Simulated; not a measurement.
# NbC (Fm-3m): Migdal–Eliashberg transition temperature

Aim: the phonon-mediated transition temperature of NbC (Fm-3m) at ambient pressure, over a range of μ*. The cell shown first is a relaxed one, from steps not shown here.

Main program and level: unnamed code; DFT LDA, scalar-relativistic, plane waves, PAW, in the first sound run; inputs show where later runs differ.

**Measured values to reproduce.**

For NbC (single crystal grown from Co flux), “Superconductivity and Fermi Surface Nesting in the Candidate Dirac Semimetal NbC” (2020, arxiv:2010.14259) gives, by magnetic susceptibility (ZFC/FC, 20 Oe): superconducting transition temperature (Tc from magnetic susceptibility) 11.5 K.

Most raw output is cut from this account.

## 1. The cell after earlier relaxation steps

The structure is cubic, space group Fm-3m (No. 225). The conventional cell has a = 4.427 Å, b = 4.427 Å, c = 4.427 Å, α = 90.00°, β = 90.00°, γ = 90.00°. Nearest to Nb lie 6 C at 2.21 Å. Nearest to C lie 6 Nb at 2.21 Å. Farther neighbours are not listed.

## 2. Resistivity: LDA at its own relaxed cell

The run that gives the couplings also evaluates McMillan's and Allen and Dynes's formulas and, where asked, the Eliashberg equations, over a range of μ*.

The input, input.yaml:

```yaml
crystal:
  lattice:
    - [0.0, 2.2136580082, 2.2136580082]
    - [2.2136580082, 0.0, 2.2136580082]
    - [2.2136580082, 2.2136580082, 0.0]
  atoms:
    - { symbol: Nb, position: [0.0, 0.0, 0.0] }
    - { symbol: C, position: [0.5, 0.5, 0.5] }
kpoints:
  mp_grid: { grid: [16, 16, 16] }
hamiltonian:
  xc: lda
scf:
  occupations: { method: methfessel_paxton, width: 0.2 }
output:
  eigenvalues: true
phonons:
  method: dfpt
  qmesh: [4, 4, 4]
  temperatures: { t_max: 1000, t_step: 50 }
  qpath:
    path:
      - [[0.0, 0.0, 0.0], [0.5, 0.0, 0.5], [0.625, 0.25, 0.625]]
      - [[0.375, 0.375, 0.75], [0.0, 0.0, 0.0], [0.5, 0.5, 0.5], [0.5, 0.25, 0.75], [0.5, 0.0, 0.5]]
    npoints: 10
  electrical_resistivity:
    mesh: [20, 20, 20]
    temperatures: [20.0, 50.0, 80.0, 100.0, 150.0, 200.0, 273.0, 300.0, 400.0, 500.0, 600.0, 800.0]
  superconductivity: { mesh: [20, 20, 20] }
```

On the command line:

```
$ dft run input.yaml --threads 4 --pin off --max-ram 20480MiB --backend cpu --events-out ev --progress --plain --runs-dir out
```

The job ended after 7.9 min (4 threads of Arm Neoverse V1, shared host; peak memory 3.9 GiB).

Numbers from this step:

| Property | Result |
| --- | --- |
| volume per atom | 10.85 Å³ |
| metallic on mesh | yes |
| gap on the k-mesh | 0 eV |
| zero point energy | 0.1463 eV/cell |
| share of imaginary modes in the plain interpolation between solved wavevectors | 0 |
| highest frequency, solved or plainly interpolated | 665.1 cm⁻¹ |
| Debye temperature (second moment) | 824 K |
| resistivity at 300 K | 17.24 μΩ cm |
| coupling constant λ | 0.7815 |
| density of states at the Fermi level | 0.3518 states/eV a spin and cell |
| log mean phonon energy ħω_log | 29.56 meV |
| transport coupling constant λ_tr | 1.008, 1.008, 1.008 (xx, yy, zz) |
| Drude plasma energy | 7.587, 7.587, 7.587 eV (xx, yy, zz) |
| resistivity times mean free path | 7.08, 7.08, 7.08 × 10⁻¹⁶ Ω m² (xx, yy, zz) |
| second-moment phonon energy ħω₂ | 41.60 meV |
| coupling λ by branch | 0.252, 0.18, 0.158, 0.0648, 0.057, 0.0691 (branches by rank of frequency) |

Transition temperatures:

```
  μ*  McMillan Tc (K)  Allen–Dynes Tc (K)  isotropic Fermi-surface Tc (K)  isotropic full bandwidth Tc (K)  anisotropic Fermi-surface Tc (K)  anisotropic full bandwidth Tc (K)  anisotropic narrow window Tc (K)
0.08             17.5                18.4                            16.9                             16.9                              17.3                               17.3                              17.3
 0.1             15.3                16.1                            14.4                             14.4                              14.9                               14.8                              14.8
0.12             13.3                13.9                            12.2                             12.2                              12.6                               12.6                              12.6
0.13             12.3                12.8                            11.1                             11.2                              11.6                               11.5                              11.5
0.14             11.3                11.8                            10.2                             10.2                              10.6                               10.5                              10.6
0.16             9.48                9.84                            8.34                             8.35                              8.73                               8.72                              8.72
 0.2             6.25                6.45                            5.34                             5.35                              5.69                               5.68                              5.68
```

## 3. Resistivity: the database cell, unrelaxed

The base functional is run at the starting cell, unrelaxed, so that the lattice constant is the database's and not the functional's.

This step: DFT PBE, scalar-relativistic, plane waves, PAW.

input.yaml, as its differences from that of step 2:

```diff
@@ -2,5 +2,5 @@
   lattice:
-    - [0.0, 2.2136580082, 2.2136580082]
-    - [2.2136580082, 0.0, 2.2136580082]
-    - [2.2136580082, 2.2136580082, 0.0]
+    - [0.0, 2.23455, 2.23455]
+    - [2.23455, 0.0, 2.23455]
+    - [2.23455, 2.23455, 0.0]
   atoms:
@@ -11,3 +11,3 @@
 hamiltonian:
-  xc: lda
+  xc: pbe
 scf:
```

Run time: 7.8 min. Hardware: 4 threads; peak memory 3.5 GiB; 30 min of CPU time.

This step gave:

```
volume per atom                                   : 11.16 Å³
zero point energy                                 : 0.1415 eV/cell
highest frequency, solved or plainly interpolated : 648.1 cm⁻¹
Debye temperature (second moment)                 : 798 K
resistivity at 300 K                              : 19.38 μΩ cm
coupling constant λ                               : 0.8247
density of states at the Fermi level              : 0.363 states/eV a spin and cell
log mean phonon energy ħω_log                     : 27.66 meV
transport coupling constant λ_tr                  : 1.074, 1.074, 1.074 (xx, yy, zz)
Drude plasma energy                               : 7.443, 7.443, 7.443 eV (xx, yy, zz)
resistivity times mean free path                  : 7.211, 7.211, 7.211 × 10⁻¹⁶ Ω m² (xx, yy, zz)
second-moment phonon energy ħω₂                   : 39.45 meV
coupling λ by branch                              : 0.279, 0.193, 0.16, 0.0656, 0.0575, 0.069 (branches by rank of frequency)
```

Transition temperatures:

```
  μ*  McMillan Tc (K)  Allen–Dynes Tc (K)  isotropic Fermi-surface Tc (K)  isotropic full bandwidth Tc (K)  anisotropic Fermi-surface Tc (K)  anisotropic full bandwidth Tc (K)  anisotropic narrow window Tc (K)
0.08               18                19.1                            17.5                             17.5                                18                                 18                                18
 0.1               16                16.9                            15.2                             15.2                              15.6                               15.6                              15.6
0.12               14                14.7                              13                               13                              13.4                               13.4                              13.4
0.13               13                13.7                            11.9                             11.9                              12.4                               12.4                              12.4
0.14             12.1                12.7                              11                               11                              11.4                               11.4                              11.4
0.16             10.3                10.7                            9.14                             9.15                              9.57                               9.55                              9.55
 0.2             7.07                7.33                            6.08                             6.09                              6.47                               6.46                              6.46
```

The Eliashberg function α²F has structure finer than the step of the table below, so its rows give means over 2.5 meV, whole bins alone (the curve runs from 0.316 to 80.5 meV). Peaks (meV: height): α²F 17.37: 0.589, 26.21: 0.699, 67.89: 0.682, 72.31: 1.05, 74.20: 0.627; α²F tr 17.37: 0.843, 26.21: 0.844, 72.31: 1.29, 74.20: 0.707.

Table of Eliashberg function α²F by phonon energy; means over each step:

```
phonon energy (meV)      α²F  α²F tr
                2.5   2.4e-5       0
                5.0   3.4e-4  7.3e-5
                7.5  0.00103  2.5e-4
               10.0  0.00230  7.8e-4
               12.5   0.0142  0.0179
               15.0    0.165   0.250
               17.5    0.512   0.757
               20.0    0.498   0.755
               22.5    0.481   0.670
               25.0    0.478   0.579
               27.5    0.499   0.565
               30.0   0.0385  0.0357
               32.5        0       0
               35.0        0       0
               37.5        0       0
               40.0        0       0
               42.5        0       0
               45.0        0       0
               47.5        0       0
               50.0        0       0
               52.5        0       0
               55.0        0       0
               57.5        0       0
               60.0        0       0
               62.5        0       0
               65.0   0.0674  0.0520
               67.5    0.576   0.513
               70.0    0.572   0.559
               72.5    0.682   0.801
               75.0    0.472   0.550
               77.5    0.325   0.396
```

The Eliashberg function α²F has structure finer than the step of the table below, so its rows give means over 2.5 meV, whole bins alone (the curve runs from 0.316 to 80.5 meV). Peaks (meV: height): α²F 17.37: 0.589, 26.21: 0.699, 67.89: 0.682, 72.31: 1.05, 74.20: 0.627; Nb 17.37: 0.586, 21.79: 0.576, 26.21: 0.687; C 67.89: 0.660, 72.31: 1.04, 74.20: 0.623.

Table of Eliashberg function α²F by phonon energy; means over each step:

```
phonon energy (meV)      α²F       Nb        C
                2.5   2.4e-5   2.4e-5        0
                5.0   3.4e-4   3.2e-4   2.3e-5
                7.5  0.00103   9.1e-4   1.2e-4
               10.0  0.00230  0.00205   2.2e-4
               12.5   0.0142   0.0138   4.4e-4
               15.0    0.165    0.164   9.7e-4
               17.5    0.512    0.508  0.00334
               20.0    0.498    0.493  0.00480
               22.5    0.481    0.477  0.00466
               25.0    0.478    0.471  0.00732
               27.5    0.499    0.492  0.00709
               30.0   0.0385   0.0381   3.3e-4
               32.5        0        0        0
               35.0        0        0        0
               37.5        0        0        0
               40.0        0        0        0
               42.5        0        0        0
               45.0        0        0        0
               47.5        0        0        0
               50.0        0        0        0
               52.5        0        0        0
               55.0        0        0        0
               57.5        0        0        0
               60.0        0        0        0
               62.5        0        0        0
               65.0   0.0674  0.00472   0.0627
               67.5    0.576   0.0243    0.551
               70.0    0.572   0.0110    0.561
               72.5    0.682  0.00607    0.676
               75.0    0.472  0.00285    0.469
               77.5    0.325   9.7e-4    0.324
```

Anisotropic full-bandwidth solution, weighted at the Fermi level. Gaps:

```
 mu*  T (K)  mean gap (meV)  5 % (meV)  95 % (meV)  mean Z
 0.1    3.9            2.48       2.17        2.79    1.81
 0.1   7.79            2.38       2.08        2.68    1.81
 0.1   11.7            1.94        1.7        2.18    1.81
 0.1     14            1.32       1.16        1.49    1.82
0.13   3.09            1.93       1.67        2.19    1.81
0.13   6.18            1.85        1.6         2.1    1.81
0.13   9.27            1.51       1.31         1.7    1.82
0.13   11.1            1.03      0.892        1.16    1.82
0.16   2.39            1.47       1.26        1.68    1.82
0.16   4.78            1.41        1.2         1.6    1.82
0.16   7.16            1.14       0.98         1.3    1.82
0.16    8.6           0.777      0.667       0.883    1.82
```

dTc/da2F against phonon energy:

```
phonon energy (meV)  dTc/da2F (K/meV)
                  4                 -
                  6              3.92
                  8              4.07
                 10              4.03
                 12              3.90
                 14              3.74
                 16              3.57
                 18              3.40
                 20              3.24
                 22              3.08
                 24              2.94
                 26              2.80
                 28              2.68
                 30              2.56
                 32              2.45
                 34              2.35
                 36              2.25
                 38              2.17
                 40              2.08
                 42              2.00
                 44              1.93
                 46              1.86
                 48              1.80
                 50              1.74
                 52              1.68
                 54              1.62
                 56              1.58
                 58              1.52
                 60              1.47
                 62              1.43
                 64              1.39
                 66              1.35
                 68              1.31
                 70              1.28
                 72              1.24
                 74              1.20
                 76              1.17
                 78              1.14
                 80              1.12
```

Table of share of the Fermi-level states by lambda of a state:

```
lambda of a state  share of the Fermi-level states
            0.610                           8.0e-4
            0.627                           5.0e-4
            0.644                           0.0112
            0.661                           0.0217
            0.678                           0.0229
            0.695                            0.137
            0.711                           0.0349
            0.728                           0.0652
            0.745                           0.0466
            0.762                           0.0559
            0.779                           8.0e-4
            0.796                            0.035
            0.813                            0.075
            0.829                           0.0106
            0.846                           0.0526
            0.863                           0.0242
            0.880                           0.0674
            0.897                           0.0468
            0.914                           0.0327
            0.931                           0.0412
            0.948                            0.112
            0.964                           0.0488
            0.981                           0.0492
            0.998                            0.008
```

## 4. Summary of results

* meshes: q 4×4×4, k 16×16×16, scattering 20×20×20
* coupling constant λ: 0.825
* log mean phonon energy ħω_log: 27.7 meV
* Allen–Dynes Tc at μ* = 0.1: 16.9 K
* Allen–Dynes Tc at μ* = 0.13: 13.7 K
* anisotropic Eliashberg Tc at μ* = 0.1: 15.6 K
* anisotropic Eliashberg Tc at μ* = 0.13: 12.4 K

What this shows: In the last run (PBE, database cell, q 4×4×4, k 16×16×16, scattering 20×20×20), with λ = 0.82 and ħω_log = 27.7 meV, Tc at μ* = 0.13 is 13 K by McMillan's formula, 14 K by Allen and Dynes's and 12 K by the anisotropic Eliashberg equations. Allen and Dynes's formula meets the measured 11.5 K at μ* near 0.15. Raising μ* from 0.10 to 0.16 lowers the Allen–Dynes value from 17 to 11 K. The mean gap at a quarter of Tc gives 2Δ/k_B Tc = 3.61, against 3.53 in weak-coupling theory. The gap spreads from 1.7 to 2.2 meV over nine tenths of the Fermi surface. By the run's own test λ is not converged in the fine mesh: it moves by 6 % between the two finest. The run's transport test calls it not converged in the mesh; ρ(300 K) moves by 4 % in the component that moves most. λ of these runs moves by 6 to 6 % between their two finest meshes, and Tc by more, so small gaps between the runs or to the measured value rank nothing. Over the runs, λ takes the values 0.781 and 0.825, in the order shown. μ* is a typed number, phonons are harmonic, and spin fluctuations are left out; at μ* = 0.13 McMillan's formula turns 1 % in λ into about 2.3 % in Tc.

Comparison with the measured values:

| quantity | measured | Allen–Dynes, LDA, q 4×4×4, fine 20×20×20 | Eliashberg, LDA, q 4×4×4, fine 20×20×20 | Allen–Dynes, PBE, q 4×4×4, fine 20×20×20, database cell | Eliashberg, PBE, q 4×4×4, fine 20×20×20, database cell |
| --- | --- | --- | --- | --- | --- |
| superconducting transition temperature (μ* = 0.13) (kelvin) | 11.5 | 12.80 (+11.3 %) | 11.50 (+0.0 %) | 13.70 (+19.1 %) | 12.40 (+7.8 %) |

Measured values from arxiv:2010.14259 (2020).

Verdict: For the superconducting transition temperature, of the levels listed nearest comes Eliashberg, LDA, q 4×4×4, fine 20×20×20 (+0.0 %, good agreement) and farthest Allen–Dynes, PBE, q 4×4×4, fine 20×20×20, database cell (+19.1 %, fair agreement). Limits of convergence are named above.

[Logs are printed without paths, hosts, clocks, repeated set-up lines and the standing remarks that a program may print on its own settings, such as how far it seeks lower states.]

[Hosts, paths, dates, database ids (printed as entryN), source tags and the programs' standing remarks are cut or masked in the printed files.]
